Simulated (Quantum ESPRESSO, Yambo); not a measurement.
Planning a run of Yambo 5.3.0 on MoSe2 (P6_3/mmc). The input:

```
optics
bss
bse
em1s
dipoles
rim_cut
RandQpts= 1000000
RandGvec= 1 RL
Chimod= "HARTREE"
BSKmod= "SEX"
BSEmod= "resonant"
BSSmod= "d"
BSENGexx= 1 RL
BSENGBlk= 6 Ry
% BSEQptR
 1 | 1 |
%
% BSEBands
 54 | 70 |
%
% BEnRange
 0 | 5 | eV
%
% BDmRange
 0.1 | 0.1 | eV
%
BEnSteps= 101
% BLongDir
 1 | 0 | 0 |
%
% BndsRnXs
 1 | 121 |
%
NGsBlkXs= 6 Ry
% LongDrXs
 1 | 1 | 1 |
%
% KfnQP_E
 0.441 | 1.0 | 1.0 |
%
WRbsWF
```

The database entry behind the starting cell has ideal inner coordinates that were not refined, so it need not match the best structure at ambient conditions.

```sh
OMP_NUM_THREADS=1 mpirun -n 8 yambo -F bse5.in -J bse5,bse3_W -C bse5 > bse5.log
```

The stored states that it reads are on a 6×6×1 mesh. Symmetry: P6_3/mmc, No. 194, hexagonal system. The conventional cell has a = 3.288 Å, b = 3.288 Å, c = 12.900 Å, α = 90.00°, β = 90.00°, γ = 120.00°. Nearest to Mo lie 6 Se at 2.53 Å. Nearest to Se lie 3 Mo at 2.53 Å. Farther neighbours and most contacts between anions are not listed.

**Question.** How long will it take on 8 MPI ranks of Arm Neoverse V1, shared host, and how much memory?

It took 73 s; on shared hardware allow 37 s to 2.4 min. Peak host memory was 4.2 GiB.

The kernel grows as the square of the matrix size, and full diagonalisation as its cube.

[Paths, hosts, dates, memory and timing lines, banners, echoed tables and standing remarks are left out of the program output.]

[Logs are printed without paths, hosts, clocks, repeated set-up lines and the standing remarks that a program may print on its own settings, such as how far it seeks lower states.]

[Runs of the session that timed out or met a known fault of the program may be left out.]

[Hosts, paths, dates, database ids (printed as entryN), source tags and the programs' standing remarks are cut or masked in the printed files.]

[This study's Quantum ESPRESSO runs used version 7.5.]
